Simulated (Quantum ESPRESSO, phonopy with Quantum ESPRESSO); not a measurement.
# AlAs (F-43m): a volume series of phonon spectra, part 7 of 9

Wanted: mode Grüneisen parameters of AlAs and a free-energy fit over volumes.

Measurements to reproduce:
- heat capacity C_P per formula unit 45.8 J/mol/K and bulk modulus 77 GPa near room temperature (given in “High-Throughput Prediction of Finite-Temperature Properties using the Quasi-Harmonic Approximation”, 2016, arXiv:1603.06924)

Quantum ESPRESSO 7.5; DFT PBE+D3(BJ), scalar-relativistic, plane waves, GBRV ultrasoft pseudopotentials.

So far. Step 14 (Phonons, V/V0 1.015): The time given is that of the 2 pw.x runs on displaced cells behind this step. Step 15 (Ground state at this cell, V/V0 0.985): The run ends at a pressure of 1.14 GPa.

### Step 17. Born charges and dielectric tensor

In a polar crystal the Born charges and ε∞ give the long-range dipole term that a finite supercell misses. They are those of this k-mesh and were not tested on a denser one; where the gap is small they converge slowly, and the LO modes with them.

Input file ph.in:

```
phonons
&inputph
   prefix = 'x'
   outdir = './tmp'
   fildyn = 'x.dyn'
   tr2_ph = 1.0d-18
   epsil = .true.
/
0.000000000 0.000000000 0.000000000
```

Input file scf.in:

```
&control
   calculation = 'scf'
   prefix = 'x'
   outdir = './tmp'
   pseudo_dir = './pseudo'
   tprnfor = .true.
   tstress = .true.
/
&system
   ibrav = 0
   nat = 2
   ntyp = 2
   ecutwfc = 40.0
   ecutrho = 240.0
   occupations = 'fixed'
   nbnd = 6
   vdw_corr = 'grimme-d3'
   dftd3_version = 4
   dftd3_threebody = .false.
/
&electrons
   conv_thr = 1.0d-12
   mixing_beta = 0.7
   electron_maxstep = 100
/
ATOMIC_SPECIES
 Al     26.9815  Al.upf
 As     74.9216  As.upf
CELL_PARAMETERS angstrom
     0.000000000    2.820876938    2.820876938
     2.820876938    0.000000000    2.820876938
     2.820876938    2.820876938    0.000000000
ATOMIC_POSITIONS crystal
 Al     0.000000000   0.000000000   0.000000000
 As     0.250000000   0.250000000   0.250000000
K_POINTS automatic
 8 8 8 0 0 0
```

Started as:

```bash
OMP_NUM_THREADS=1 mpirun -n 4 ph.x -nk 4 -in ph.in > ph.out
```

What it wrote:

```text
[banner, memory and clock lines left out]
Program PHONON v.7.5

     ./tmp/x.save/

     IMPORTANT: XC functional enforced from input :
     Exchange-correlation= PBE
                           (   1   4   3   4   0   0   0)
     Any further DFT definition will be discarded
     Please, verify this is what you really want

     G-vector sticks info

     Reading collected, re-writing distributed wavefunctions in ./tmp/

     Number and degeneracy of irreps per q-point
       N         xq(1)         xq(2)         xq(3)   N irreps
[...]
freq (    1) =      -0.119380 [THz] =      -3.982095 [cm-1]
     freq (    2) =      -0.119380 [THz] =      -3.982095 [cm-1]
     freq (    3) =      -0.119380 [THz] =      -3.982095 [cm-1]
     freq (    4) =      10.977766 [THz] =     366.178858 [cm-1]
     freq (    5) =      10.977766 [THz] =     366.178858 [cm-1]
     freq (    6) =      10.977766 [THz] =     366.178858 [cm-1]
 **************************************************************************

     Mode symmetry, T_d (-43m)  point group:

     freq (   1-   3) =         -4.0  [cm-1]   --> T_2  G_15 P_4   I+R
     freq (   4-   6) =        366.2  [cm-1]   --> T_2  G_15 P_4   I+R
```

The job ended after 46 s (4 MPI ranks of Arm Neoverse N1, shared host).

ε∞:

```
9.74 0.00 0.00
0.00 9.74 0.00
0.00 0.00 9.74
```

The Born charges sum to zero within 0.072 e; the rest is removed before use. Acoustic frequencies in this log differ from zero by the error of the sum rule, which ph.x does not impose.

### Step 18. A displaced supercell

One atom (for the harmonic constants) or a pair of atoms (for the cubic ones) is moved by a few hundredths of an ångström; the forces on all atoms give a column of force constants. The threshold is tight because the forces are small.

System of this step: AlAs. The cell holds 54 atoms: 27 Al and 27 As. Cell: a = 11.968 Å, b = 11.968 Å, c = 11.968 Å, α = 60.0°, β = 60.0°, γ = 60.0°. It derives from AlAs, repeated 3×3×3.

Input file disp-00001.in:

```
&control
   calculation = 'scf'
   prefix = 'x'
   outdir = './tmp'
   pseudo_dir = './pseudo'
   tprnfor = .true.
   disk_io = 'none'
/
&system
   ibrav = 0
   nat = 54
   ntyp = 2
   ecutwfc = 40.0
   ecutrho = 240.0
   occupations = 'fixed'
   nbnd = 110
   vdw_corr = 'grimme-d3'
   dftd3_version = 4
   dftd3_threebody = .false.
/
&electrons
   conv_thr = 1.0d-11
   mixing_beta = 0.7
   electron_maxstep = 100
/
ATOMIC_SPECIES
 Al     26.9815  Al.upf
 As     74.9216  As.upf
CELL_PARAMETERS angstrom
     0.000000000    8.462630814    8.462630814
     8.462630814    0.000000000    8.462630814
     8.462630814    8.462630814    0.000000000
ATOMIC_POSITIONS crystal
 Al     0.001671128   0.000000000   0.000000000
 Al     0.333333333   0.000000000   0.000000000
 Al     0.666666667   0.000000000   0.000000000
 Al     0.000000000   0.333333333   0.000000000
 Al     0.333333333   0.333333333   0.000000000
 Al     0.666666667   0.333333333   0.000000000
 Al     0.000000000   0.666666667   0.000000000
 Al     0.333333333   0.666666667   0.000000000
 Al     0.666666667   0.666666667   0.000000000
 Al     0.000000000   0.000000000   0.333333333
 Al     0.333333333   0.000000000   0.333333333
 Al     0.666666667   0.000000000   0.333333333
 Al     0.000000000   0.333333333   0.333333333
 Al     0.333333333   0.333333333   0.333333333
 Al     0.666666667   0.333333333   0.333333333
 Al     0.000000000   0.666666667   0.333333333
 Al     0.333333333   0.666666667   0.333333333
 Al     0.666666667   0.666666667   0.333333333
 Al     0.000000000   0.000000000   0.666666667
 Al     0.333333333   0.000000000   0.666666667
 Al     0.666666667   0.000000000   0.666666667
 Al     0.000000000   0.333333333   0.666666667
 Al     0.333333333   0.333333333   0.666666667
 Al     0.666666667   0.333333333   0.666666667
 Al     0.000000000   0.666666667   0.666666667
 Al     0.333333333   0.666666667   0.666666667
 Al     0.666666667   0.666666667   0.666666667
 As     0.083333333   0.083333333   0.083333333
 As     0.416666667   0.083333333   0.083333333
 As     0.750000000   0.083333333   0.083333333
 As     0.083333333   0.416666667   0.083333333
 As     0.416666667   0.416666667   0.083333333
 As     0.750000000   0.416666667   0.083333333
 As     0.083333333   0.750000000   0.083333333
 As     0.416666667   0.750000000   0.083333333
 As     0.750000000   0.750000000   0.083333333
 As     0.083333333   0.083333333   0.416666667
 As     0.416666667   0.083333333   0.416666667
 As     0.750000000   0.083333333   0.416666667
 As     0.083333333   0.416666667   0.416666667
 As     0.416666667   0.416666667   0.416666667
 As     0.750000000   0.416666667   0.416666667
 As     0.083333333   0.750000000   0.416666667
 As     0.416666667   0.750000000   0.416666667
 As     0.750000000   0.750000000   0.416666667
 As     0.083333333   0.083333333   0.750000000
 As     0.416666667   0.083333333   0.750000000
 As     0.750000000   0.083333333   0.750000000
 As     0.083333333   0.416666667   0.750000000
 As     0.416666667   0.416666667   0.750000000
 As     0.750000000   0.416666667   0.750000000
 As     0.083333333   0.750000000   0.750000000
 As     0.416666667   0.750000000   0.750000000
 As     0.750000000   0.750000000   0.750000000
K_POINTS automatic
 2 2 2 0 0 0
```

Started as:

```bash
OMP_NUM_THREADS=1 mpirun -n 2 pw.x -nk 2 -in disp-00001.in > disp-00001.out
```

What it wrote:

```text
[banner, memory and clock lines left out]
Program PWSCF v.7.5

     Message from routine setup:
     using ibrav=0 with symmetry is DISCOURAGED, use correct ibrav instead

     G-vector sticks info

     bravais-lattice index     =            0
     lattice parameter (alat)  =      22.6162  a.u.
     unit-cell volume          =    8179.8018 (a.u.)^3
     number of atoms/cell      =           54
     number of atomic types    =            2
     number of electrons       =       216.00
[...]
atom    1 type  1   force =    -0.00021184   -0.00574382   -0.00574382
     atom    2 type  1   force =    -0.00014152    0.00033785    0.00033785
     atom    3 type  1   force =     0.00014569    0.00033266    0.00033266
[...]
atom   53 type  2   force =     0.00002601    0.00001141    0.00001141
     atom   54 type  2   force =     0.00000004   -0.00001208   -0.00001208

     Total force =     0.010065     Total SCF correction =     0.000001
     Message from routine punch:
     Nothing written, as per user request (disk_io='none')
[key lines of the parts left out:]
!    total energy              =   -1271.58807381 Ry
convergence has been achieved in  18 iterations
```

It took 36 min on 2 MPI ranks.

### Step 19. Lattice dynamics at this volume, V/V0 0.985

This step: DFT PBE+D3(BJ), scalar-relativistic, plane waves, GBRV ultrasoft pseudopotentials (phonopy with Quantum ESPRESSO 4.10.0 / 7.5).

The job ended after 36 min (4 threads; 2.4 h of CPU time).

No mode is imaginary beyond numerical noise along the path. The highest zone-centre mode (no LO–TO term) moved by +1.7 % for a volume change of -1.5 %.

The time given is that of the 2 pw.x runs on displaced cells behind this step.

### Step 20. Ground state at this cell, V/V0 1.03

A tight ground state at this cell gives the energy of this member; its pressure is the stress at this cutoff, which can carry an offset from the finite basis.

This step: DFT PBE+D3(BJ), scalar-relativistic, plane waves, GBRV ultrasoft pseudopotentials (Quantum ESPRESSO 7.5).

System of this step: AlAs. The structure is cubic, space group F-43m (No. 216). The conventional cell has a = 5.726 Å, b = 5.726 Å, c = 5.726 Å, α = 90.00°, β = 90.00°, γ = 90.00°. Nearest to Al lie 4 As at 2.48 Å. As has 4 Al at 2.48 Å nearest. Farther neighbours are not listed.

Changes to scf.in since step 17:

```diff
@@ -29,5 +29,5 @@
 CELL_PARAMETERS angstrom
-     0.000000000    2.820876938    2.820876938
-     2.820876938    0.000000000    2.820876938
-     2.820876938    2.820876938    0.000000000
+     0.000000000    2.863196394    2.863196394
+     2.863196394    0.000000000    2.863196394
+     2.863196394    2.863196394    0.000000000
 ATOMIC_POSITIONS crystal
```

Started as:

```bash
OMP_NUM_THREADS=1 mpirun -n 4 pw.x -nk 4 -in scf.in > scf.out
```

What it wrote:

```text
[banner, memory and clock lines left out]
Program PWSCF v.7.5

     Message from routine setup:
     using ibrav=0 with symmetry is DISCOURAGED, use correct ibrav instead

     G-vector sticks info

     bravais-lattice index     =            0
     lattice parameter (alat)  =       7.6518  a.u.
     unit-cell volume          =     316.7962 (a.u.)^3
     number of atoms/cell      =            2
     number of atomic types    =            2
     number of electrons       =         8.00
[...]
atom    2 type  2   force =     0.00000000    0.00000000    0.00000000

     Total force =     0.000000     Total SCF correction =     0.000000

     Computing stress (Cartesian axis) and pressure

          total   stress  (Ry/bohr**3)                   (kbar)     P=      -20.27
[...]
0.00000000  -0.00013778   0.00000000            0.00      -20.27        0.00
  -0.00000000   0.00000000  -0.00013778           -0.00        0.00      -20.27

     XML data file, charge density, pseudopotentials, collected wavefunctions
[key lines of the parts left out:]
!    total energy              =     -47.09618454 Ry
convergence has been achieved in  13 iterations
```

Wall time 4.9 s (4 MPI ranks).

The run ends at a pressure of -2.03 GPa.

### Step 21. Ph1.030 field d3hess

Input file d3hess.in:

```
&input
   prefix = 'x'
   outdir = './tmp'
   step = 0.001
/
```

Started as:

```bash
d3hess.x -in d3hess.in > d3hess.out
```

What it wrote:

```text
[banner, memory and clock lines left out]
Program d3hess v.7.5

     ./tmp/x.save/

     IMPORTANT: XC functional enforced from input :
     Exchange-correlation= PBE
                           (   1   4   3   4   0   0   0)
     Any further DFT definition will be discarded
     Please, verify this is what you really want

     G-vector sticks info

     Differentiation step:           0.001000000000
     DFT-D3 version:    4
     DFT-D3 threebody: F
     Using a general (and memory consuming) algorithm for any q

 |G(force)| =   9.9385375697324790E-003  supercell gradient
[...]
|H(unit cell)| =   6.5462085935280583E-008
[...]
|H(unit cell)| =   6.5462085935305240E-008
     Displacement step:    2   3  -1

 |G(force)| =   9.9389202094258416E-003  supercell gradient
 |G(force)| =   3.2720246682037014E-008  supercell gradient for atoms in the unit cell
 |G(force)| =   3.2720246682037014E-008  unit cell gradient
     Displacement step:    2   3   1

 |G(force)| =   9.9381976231189065E-003  supercell gradient
 |G(force)| =   4.3967801215062863E-008  supercell gradient for atoms in the unit cell
 |G(force)| =   4.3967801215062863E-008  unit cell gradient
 |H(unit cell)| =   6.5462085932246247E-008

     Writing Hessian on file: ./tmp/x.hess
```

Elapsed: 2.5 s, on 1 thread.

### Step 22. Zone-centre response

In a polar crystal the Born charges and ε∞ give the long-range dipole term that a finite supercell misses. They are those of this k-mesh and were not tested on a denser one; where the gap is small they converge slowly, and the LO modes with them.

ph.in is that of step 17.

scf.in is that of step 20.

Started as:

```bash
OMP_NUM_THREADS=1 mpirun -n 4 ph.x -nk 4 -in ph.in > ph.out
```

What it wrote:

```text
[banner, memory and clock lines left out]
Program PHONON v.7.5

     ./tmp/x.save/

     IMPORTANT: XC functional enforced from input :
     Exchange-correlation= PBE
                           (   1   4   3   4   0   0   0)
     Any further DFT definition will be discarded
     Please, verify this is what you really want

     G-vector sticks info

     Reading collected, re-writing distributed wavefunctions in ./tmp/

     Number and degeneracy of irreps per q-point
       N         xq(1)         xq(2)         xq(3)   N irreps
[...]
freq (    1) =      -0.092958 [THz] =      -3.100749 [cm-1]
     freq (    2) =      -0.092958 [THz] =      -3.100749 [cm-1]
     freq (    3) =      -0.092958 [THz] =      -3.100749 [cm-1]
     freq (    4) =      10.427424 [THz] =     347.821416 [cm-1]
     freq (    5) =      10.427424 [THz] =     347.821416 [cm-1]
     freq (    6) =      10.427424 [THz] =     347.821416 [cm-1]
 **************************************************************************

     Mode symmetry, T_d (-43m)  point group:

     freq (   1-   3) =         -3.1  [cm-1]   --> T_2  G_15 P_4   I+R
     freq (   4-   6) =        347.8  [cm-1]   --> T_2  G_15 P_4   I+R
```

Run time: 48 s. Hardware: 4 MPI ranks.

The Born charges sum to zero within 0.076 e; the rest is removed before use. Acoustic frequencies in this log differ from zero by the error of the sum rule, which ph.x does not impose.

### Step 23. A displaced supercell

One atom (for the harmonic constants) or a pair of atoms (for the cubic ones) is moved by a few hundredths of an ångström; the forces on all atoms give a column of force constants. The threshold is tight because the forces are small.

System of this step: AlAs. The cell holds 54 atoms: 27 Al and 27 As. Its edges and angles: a = 12.148 Å, b = 12.148 Å, c = 12.148 Å, α = 60.0°, β = 60.0°, γ = 60.0°. It derives from AlAs, repeated 3×3×3.

Changes to disp-00001.in since step 18:

```diff
@@ -29,7 +29,7 @@
 CELL_PARAMETERS angstrom
-     0.000000000    8.462630814    8.462630814
-     8.462630814    0.000000000    8.462630814
-     8.462630814    8.462630814    0.000000000
+     0.000000000    8.589589181    8.589589181
+     8.589589181    0.000000000    8.589589181
+     8.589589181    8.589589181    0.000000000
 ATOMIC_POSITIONS crystal
- Al     0.001671128   0.000000000   0.000000000
+ Al     0.001646427   0.000000000   0.000000000
  Al     0.333333333   0.000000000   0.000000000
```

Started as:

```bash
OMP_NUM_THREADS=1 mpirun -n 2 pw.x -nk 2 -in disp-00001.in > disp-00001.out
```

What it wrote:

```text
[banner, memory and clock lines left out]
Program PWSCF v.7.5

     Message from routine setup:
     using ibrav=0 with symmetry is DISCOURAGED, use correct ibrav instead

     G-vector sticks info

     bravais-lattice index     =            0
     lattice parameter (alat)  =      22.9555  a.u.
     unit-cell volume          =    8553.4984 (a.u.)^3
     number of atoms/cell      =           54
     number of atomic types    =            2
     number of electrons       =       216.00
[...]
atom    1 type  1   force =    -0.00018400   -0.00514332   -0.00514332
     atom    2 type  1   force =    -0.00014268    0.00031986    0.00031986
     atom    3 type  1   force =     0.00014697    0.00031504    0.00031504
[...]
atom   53 type  2   force =     0.00002575    0.00001194    0.00001194
     atom   54 type  2   force =    -0.00000007   -0.00001145   -0.00001145

     Total force =     0.008935     Total SCF correction =     0.000003
     Message from routine punch:
     Nothing written, as per user request (disk_io='none')
[key lines of the parts left out:]
!    total energy              =   -1271.57604855 Ry
convergence has been achieved in  19 iterations
```

Wall time 40 min (2 MPI ranks).

### Step 24. Phonons, V/V0 1.03

This step: DFT PBE+D3(BJ), scalar-relativistic, plane waves, GBRV ultrasoft pseudopotentials (phonopy with Quantum ESPRESSO 4.10.0 / 7.5).

The job ended after 41 min (4 threads).

No mode is imaginary beyond numerical noise along the path. The highest zone-centre mode (no LO–TO term) moved by -3.3 % for a volume change of +3.0 %.

The time given is that of the 2 pw.x runs on displaced cells behind this step.

### Step 25. Ground state at this cell, V/V0 0.97

A tight ground state at this cell gives the energy of this member; its pressure is the stress at this cutoff, which can carry an offset from the finite basis.

This step: DFT PBE+D3(BJ), scalar-relativistic, plane waves, GBRV ultrasoft pseudopotentials (Quantum ESPRESSO 7.5).

System of this step: AlAs. Symmetry: F-43m, No. 216, cubic system. Conventional cell: a = 5.613 Å, b = 5.613 Å, c = 5.613 Å, α = 90.00°, β = 90.00°, γ = 90.00°. Nearest to Al lie 4 As at 2.43 Å. Nearest to As lie 4 Al at 2.43 Å. Farther neighbours are not listed.

Changes to scf.in since step 22:

```diff
@@ -29,5 +29,5 @@
 CELL_PARAMETERS angstrom
-     0.000000000    2.863196394    2.863196394
-     2.863196394    0.000000000    2.863196394
-     2.863196394    2.863196394    0.000000000
+     0.000000000    2.806484458    2.806484458
+     2.806484458    0.000000000    2.806484458
+     2.806484458    2.806484458    0.000000000
 ATOMIC_POSITIONS crystal
```

Started as:

```bash
OMP_NUM_THREADS=1 mpirun -n 4 pw.x -nk 4 -in scf.in > scf.out
```

What it wrote:

```text
[banner, memory and clock lines left out]
Program PWSCF v.7.5

     Message from routine setup:
     using ibrav=0 with symmetry is DISCOURAGED, use correct ibrav instead

     G-vector sticks info

     bravais-lattice index     =            0
     lattice parameter (alat)  =       7.5003  a.u.
     unit-cell volume          =     298.3421 (a.u.)^3
     number of atoms/cell      =            2
     number of atomic types    =            2
     number of electrons       =         8.00
[...]
atom    2 type  2   force =     0.00000000    0.00000000    0.00000000

     Total force =     0.000000     Total SCF correction =     0.000000

     Computing stress (Cartesian axis) and pressure

          total   stress  (Ry/bohr**3)                   (kbar)     P=       23.77
[...]
-0.00000000   0.00016161  -0.00000000           -0.00       23.77       -0.00
  -0.00000000  -0.00000000   0.00016161           -0.00       -0.00       23.77

     XML data file, charge density, pseudopotentials, collected wavefunctions
[key lines of the parts left out:]
!    total energy              =     -47.09609057 Ry
convergence has been achieved in  11 iterations
```

Elapsed: 4.4 s, on 4 MPI ranks.

The run ends at a pressure of 2.38 GPa.

### Step 26. Ph0.970 field d3hess

d3hess.in is that of step 21.

Started as:

```bash
d3hess.x -in d3hess.in > d3hess.out
```

What it wrote:

```text
[banner, memory and clock lines left out]
Program d3hess v.7.5

     ./tmp/x.save/

     IMPORTANT: XC functional enforced from input :
     Exchange-correlation= PBE
                           (   1   4   3   4   0   0   0)
     Any further DFT definition will be discarded
     Please, verify this is what you really want

     G-vector sticks info

     Differentiation step:           0.001000000000
     DFT-D3 version:    4
     DFT-D3 threebody: F
     Using a general (and memory consuming) algorithm for any q

 |G(force)| =   1.0564187420671368E-002  supercell gradient
[...]
|H(unit cell)| =   1.2967699508422479E-007
[...]
|H(unit cell)| =   1.2967699508145274E-007
     Displacement step:    2   3  -1

 |G(force)| =   1.0564619979262928E-002  supercell gradient
 |G(force)| =   5.8758567216774023E-008  supercell gradient for atoms in the unit cell
 |G(force)| =   5.8758567216774023E-008  unit cell gradient
     Displacement step:    2   3   1

 |G(force)| =   1.0563859898517653E-002  supercell gradient
 |G(force)| =   8.3057577525142695E-008  supercell gradient for atoms in the unit cell
 |G(force)| =   8.3057577525142695E-008  unit cell gradient
 |H(unit cell)| =   1.2967699507974329E-007

     Writing Hessian on file: ./tmp/x.hess
```

Run time: 2.5 s. Hardware: 1 thread.

(Part 7 of 9 ends here.)

[Logs are printed without paths, hosts, clocks, repeated set-up lines and the standing remarks that a program may print on its own settings, such as how far it seeks lower states.]

[Hosts, paths, dates, database ids (printed as entryN), source tags and the programs' standing remarks are cut or masked in the printed files.]

[A step with changed settings may run another functional than the one named; its input shows which.]

[Of the runs on displaced cells, only some may be shown.]
